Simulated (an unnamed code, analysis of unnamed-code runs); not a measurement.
**Formation energy and levels of the vacancy V_O (site 2) in TiAl2O5 (Cmcm)**

Charge states of V_O (site 2) in TiAl2O5 (Cmcm), set against the band edges. Model: a cell of 96 host atoms with 1 O taken out.

Main program and level: unnamed code; place-levels on PBEsol runs: charge-transition levels and formation energies with image-charge correction and potential alignment at the atomic sites.

## Step 1: The starting structure

The cell holds 95 atoms: 12 Ti, 24 Al and 59 O. Its edges and angles: a = 10.812 Å, b = 10.030 Å, c = 9.641 Å, α = 90.0°, β = 90.0°, γ = 111.1°. It derives from TiAl2O5 (space group Cmcm). Nearest the centre at fractional (0.396, 0.688, 0.433): Al22 at 1.86 Å, Al54 at 1.86 Å, Al53 at 2.00 Å, Ti49 at 2.13 Å, O25 at 2.50 Å, O57 at 2.50 Å, O62 at 2.55 Å, O29 at 2.56 Å.

Known beforehand: the electronic dielectric constant, (4.04, 4.01, 4.42), and the static one, (10.47, 9.50, 23.16), from a response run on this crystal (DFPT, PBEsol) at that run's own cell.

The cell's shortest repeat is 9.6 Å.

## Step 2: The runs of each charge state

Levels follow from differences of total energies between charge states, each relaxed by itself.

Each atom starts 0.03 Å or so off its site in a random direction. Forces are taken at the zone centre alone. The cell holds 1 electron fewer than the neutral one, with a uniform background that keeps it neutral on the whole. The electron count is odd, so at least one spin is unpaired; this run locks the moment at 1 μB.

The sampling was tested on the host first: at the k-points planned (1x1x1 Gamma-centred) its energy lies 0.001 eV an atom from the dense-mesh value, under the bound of 0.02 eV set for this test; that bounds the host's error, not the defect's.

One state's input; the others differ in charge, spin, start and seed, and in occupations where the table says so.

Input file qp1_M1.relax_smeared/input.yaml:

```yaml
crystal:
  lattice:
    - [-3.60384442, 0.0, 0.0]
    - [1.80192221, -4.68023233, 0.0]
    - [0.0, 0.0, 9.64149422]
  atoms:
    - { symbol: Ti, position: [0.31511455, 0.6302291, 0.25] }
    - { symbol: Ti, position: [0.68488545, 0.3697709, 0.75] }
    - { symbol: Al, position: [0.3592375, 0.71847499, 0.94385021] }
    - { symbol: Al, position: [0.6407625, 0.28152501, 0.05614979] }
    - { symbol: Al, position: [0.3592375, 0.71847499, 0.55614979] }
    - { symbol: Al, position: [0.6407625, 0.28152501, 0.44385021] }
    - { symbol: O, position: [0.18764941, 0.37529883, 0.06674334] }
    - { symbol: O, position: [0.81235059, 0.62470117, 0.93325666] }
    - { symbol: O, position: [0.81235059, 0.62470117, 0.56674334] }
    - { symbol: O, position: [0.18764941, 0.37529883, 0.43325666] }
    - { symbol: O, position: [0.4553213, 0.91064261, 0.11760341] }
    - { symbol: O, position: [0.5446787, 0.08935739, 0.88239659] }
    - { symbol: O, position: [0.7357844, 0.47156881, 0.25] }
    - { symbol: O, position: [0.2642156, 0.52843119, 0.75] }
    - { symbol: O, position: [0.4553213, 0.91064261, 0.38239659] }
    - { symbol: O, position: [0.5446787, 0.08935739, 0.61760341] }
  supercell: [3, 2, 1]
  defects: [{ vacancy: 57 }]
total_charge: 1
basis:
  ecutwfc: 420
  xc_grid: 2
hamiltonian:
  xc: pbesol
kpoints:
  mp_grid: { grid: [1, 1, 1] }
magnetization:
  spin_polarized: true
  initial_magnetization: 1
  spin_locking: { lock_magnetization: hard }
scf:
  occupations: { method: fermi_dirac, width: 0.01 }
  max_iter: 80
output:
  forces: true
  charged_corrections: { epsilon: [4.04, 4.01, 4.42], static_epsilon: [10.47, 9.5, 23.16] }
relax:
  f_tol: 0.01
  max_steps: 80
  random_displacement: { amplitude: 0.03, seed: 7 }
checkpoint:
  write: "../qp1_M1.relax_smeared.run"
  compress: false
  write_wavefunctions: true
  write_every: 100000
```

Command:

```bash
$ dft run input.yaml --threads 4 --pin off --max-ram 7536MiB --backend cpu --events-out ev --progress --plain --runs-dir out
```

The run of this state that the levels use, under PBEsol:

Input file qp1_M1.point/input.yaml:

```yaml
crystal:
  checkpoint: "../qp1_M1.relax_smeared.run"
  host: checkpoint
total_charge: 1
basis:
  ecutwfc: 420
  xc_grid: 2
hamiltonian:
  xc: pbesol
kpoints:
  mp_grid: { grid: [1, 1, 1] }
magnetization:
  spin_polarized: true
  initial_magnetization: 1
  spin_locking: { lock_magnetization: hard }
scf:
  occupations: { method: fermi_dirac, width: 0.01 }
  max_iter: 80
output:
  forces: true
  eigenvalues: true
  charged_corrections:
    epsilon: [4.04, 4.01, 4.42]
    static_epsilon: [10.47, 9.5, 23.16]
    defect_position: [0.395883, 0.687649, 0.433257]
  eigenstates: { localisation: true }
  populations: true
  efg: {}
checkpoint:
  read: "../qp1_M1.relax_smeared.run"
  write: "../qp1_M1.point.run"
  compress: false
  write_wavefunctions: false
  write_every: 100000
```

Relaxations under PBEsol at the zone centre alone; times on 4 threads of Intel Xeon Platinum 8488C (Sapphire Rapids), shared host:

```
charge  moment (μB)  occupations    outcome  steps  largest displacement against the far atoms (Å)     time
    +1            1  fermi-dirac  converged      6                                            0.16  1.8 min
     0            0  fermi-dirac  converged      7                                            0.07     64 s
     0            2  fermi-dirac  converged      6                                            0.16  2.4 min
```

Single points under PBEsol at the zone centre alone; times on 4 threads of Intel Xeon Platinum 8488C (Sapphire Rapids), shared host:

```
charge  moment (μB)  occupations    outcome   time
    +1            1  fermi-dirac  converged   25 s
     0            0  fermi-dirac  converged  8.2 s
     0            2  fermi-dirac  converged   27 s
```

Distances (Å) from the ideal centre to the nearest atoms after relaxation with PBEsol:

```
charge  moment (μB)       1.       2.       3.       4.      5.      6.
     0            0  Al 1.82  Al 1.82  Al 2.07  Ti 2.12  O 2.45  O 2.46
     0            2  Al 1.96  Al 1.97  Al 2.16  Ti 2.18  O 2.36  O 2.37
    +1            1  Al 1.96  Al 1.97  Al 2.16  Ti 2.19  O 2.36  O 2.37
```

## Step 3: place-levels, PBEsol

A charged cell interacts with its images and the background, and its potential has another zero than the host's. place-levels removes the first by a point-charge model, screened by the static dielectric constant since the ions have relaxed around the charge, and the second by comparing potentials at atoms far from the defect.

The host is a run of the defect-free crystal in the same cutoffs, grids and k-points, so that basis and sampling errors cancel in part in the differences. The host is run in a cell of 16 atoms on a matching mesh. Its band edges are searched through the zone by a band path, so the gap is smaller than, or equal to, that on the mesh. Chemical potentials are energies per atom of O (O2 molecule), run with the same functional and cutoff.

Input file levels.point.yaml:

```yaml
host:
  run: host.point.run
states: [qp1_M1.point.run, q0.point.run, q0_M2.point.run]
geometry_from:
  qp1_M1.point.run: qp1_M1.relax_smeared.run
  q0.point.run: q0.relax_smeared.run
  q0_M2.point.run: q0_M2.relax_smeared.run
  host.point.run: host.relax.run
chemical_potentials:
  O:
    energy: -558.282649
    dataset: "<sha256 of the dataset>"
epsilon: [4.04, 4.01, 4.42]
static_epsilon: [10.47, 9.5, 23.16]
vertical:
  - { from: qp1_M1.point.run, to: qp1_M1.point_neutral.run }
```

Command:

```bash
$ dft place-levels levels.point.yaml -- --threads 4 --pin off --max-ram 7536MiB
```

Numbers of over 12 decimals in the logs are rounded to 6 here.

What it wrote:

```text
[... repeated set-up lines and file paths are left out, and long positions are rounded to six places ...]
(+1/0) 2.740 eV above the valence edge, 0.284 eV under the conduction edge
formation energy of charge +1: +3.583 eV with the Fermi level at the valence edge
formation energy of charge 0: +6.322 eV with the Fermi level at the valence edge
vertical +1 to 0: no energy, since no alignment is typed
  the change from vertical[0].from (qp1_M1.point.run) to vertical[0].to (qp1_M1.point_neutral.run): by its spins about the atoms it stands at 0.428 0.757 0.357, with an rms radius of about 3.3 Å (2.0 1.7 2.0 Å across the planes of the cell's vectors); [...]
  edges by pbesol, gap 3.024 eV; the host is sampled to repeats of 9.64 Å
  the defect's cells are sampled to repeats of 9.64 Å, like sampling
  charge +1: -75514.1565 eV with its correction of +0.052 eV, at epsilon [10.47, 9.5, 23.16], aligned at sites: -0.0928 eV, mean over 55 atomic sites at or beyond 4.82 Å from the defect at [0.3959, 0.6876, 0.4333], with +0.005236 for the charge's moments and [...]
  charge 0: +0.000 eV for its dipole among its images, +0.000 omitted
  charge 0: states[2] (q0_M2.point.run) stands 0.182 eV higher, with a moment of 2.00 μB against 0.00
  of states[0] (qp1_M1.point.run): it parts from the run at its places by a charge that spreads by about 2 Å along one vector (1.7 Å or more is wide), by the spins about the atoms, where the cell does not tell a trapped carrier from a band state. [...]
  of states[1] (q0.point.run): its only k-point is the zone centre, where a defect's energies can be off by tenths of an eV or more: see "From the zone centre to a mesh" in the quickstart
  of states[2] (q0_M2.point.run): its only k-point is the zone centre, where a defect's energies can be off by tenths of an eV or more: see "From the zone centre to a mesh" in the quickstart; stability_check_not_made
  of vertical[0].from (qp1_M1.point.run): its only k-point is the zone centre, where a defect's energies can be off by tenths of an eV or more: see "From the zone centre to a mesh" in the quickstart; stability_check_not_made; [...]
  vertical[0].to (qp1_M1.point_neutral.run): levels filled in part (TS 0.017 eV): its energy is of no whole electron's
  of vertical[0].to (qp1_M1.point_neutral.run): its only k-point is the zone centre, where a defect's energies can be off by tenths of an eV or more: see "From the zone centre to a mesh" in the quickstart
```

Run time: 0.37 s. Hardware: 4 threads of Intel Xeon Platinum 8488C (Sapphire Rapids), shared host.

Levels between the charges placed, in eV above the valence top:

```
        gap (eV)  (+1/0)
PBEsol      3.02    2.74
```

Corrections by state:

```
charge  moment (μB)  image terms and alignment (eV)  band filling (eV)                                 ε used  over the lowest of its charge, as the program ranks them, band filling apart (eV)
    +1          1.0                           0.052                  -  principal values (9.50, 10.47, 23.16)                                                                              0.000
     0          0.0                           0.000                  -                                      -                                                                              0.000
     0          2.0                           0.000                  -                                      -                                                                              0.182
```

The charged structures listed were also run neutral, and place-levels reads from each pair, by the potential or the spins, how wide the charge is by which they differ; that can be the carrier of either run.

```
charge  rms radius (Å)  spread where it is widest against the cell (Å)  wide from (Å)  reading
    +1             3.3                                            1.98           1.67     wide
```

The neutral runs of these pairs need not share the spin of the lowest neutral state, and very wide values only mean spread over the cell.

From the program's caveats on the states, each cut to its opening words:

- charge +1 (1 μB): it parts from the run at its places by a charge that spreads by about 2 Å along one vector (1.7 Å or more is wide), by the spins about the atoms, where the [...]
- charge +1 (1 μB), 0, 0 (2 μB): its only k-point is the zone centre, where a defect's energies can be off by tenths of an eV or more
- charge +1 (1 μB), 0 (2 μB): flagged: stability check not made

Chemical potentials of the elements' reference phases, run alike. Formation energies (elemental references), with the Fermi level at the valence top and at the conduction bottom (gap 3.02 eV):

| charge | at valence top (eV) | at conduction bottom (eV) | correction included (eV) |
| --- | --- | --- | --- |
| +1 | 3.58 | 6.61 | 0.05 |
| 0 | 6.32 | 6.32 | 0.00 |

Fermi level (eV), lowest formation energy (eV) and a bar from the least value:
```
     0.00       3.58 
     0.27       3.86 ###
     0.55       4.13 ######
     0.82       4.41 #########
     1.10       4.68 ############
     1.37       4.96 ###############
     1.65       5.23 ##################
     1.93       5.51 #####################
     2.20       5.78 ########################
     2.47       6.06 ###########################
     2.75       6.32 ##############################
     3.02       6.32 ##############################
```

## Step 4: Summary of results

* gap of the host: 3.02 eV (PBEsol)
* level (plus 1/0): 2.74 eV above the valence top
* lowest of the charges placed, just above the valence top (0.02 eV): +1
* lowest of the charges placed, just below the conduction bottom (0.02 eV): 0
* lowest formation energy at mid-gap of the charges run, elemental references: 5.09 eV

Of the charges placed (0 and +1), the lowest changes at 2.74 eV (+1/0) above the valence top, in a gap of 3.02 eV. Charges above +1 and below 0 were not placed, so these runs say nothing of levels that involve them. States placed: +1 at 1 μB; 0 at 0 μB and 2 μB. Other spin states or structures, where not listed, weren't placed. Limits: sampling at the zone centre alone can move energies of charged and open-shell states by tenths of an eV or more in cells of this size; PBEsol makes the gap too small and tends to spread out bound carriers; where a gas molecule sets a chemical potential or the host's formation energy, its binding is uncorrected.

[Logs are printed without paths, hosts, clocks, repeated set-up lines and the standing remarks that a program may print on its own settings, such as how far it seeks lower states.]

[Hosts, paths, dates, database ids (printed as entryN), source tags and the programs' standing remarks are cut or masked in the printed files.]

[Where a table of states has a column of steps, it counts the stored structures, which are thinned; the runs took as many ionic steps or more.]

[A defect's name tells the site on which it was built; relaxed atoms can leave that site.]

[For some hosts the program warned that the k-mesh of the response run may be too coarse for force constants and the static dielectric constant; such warnings are not shown here.]
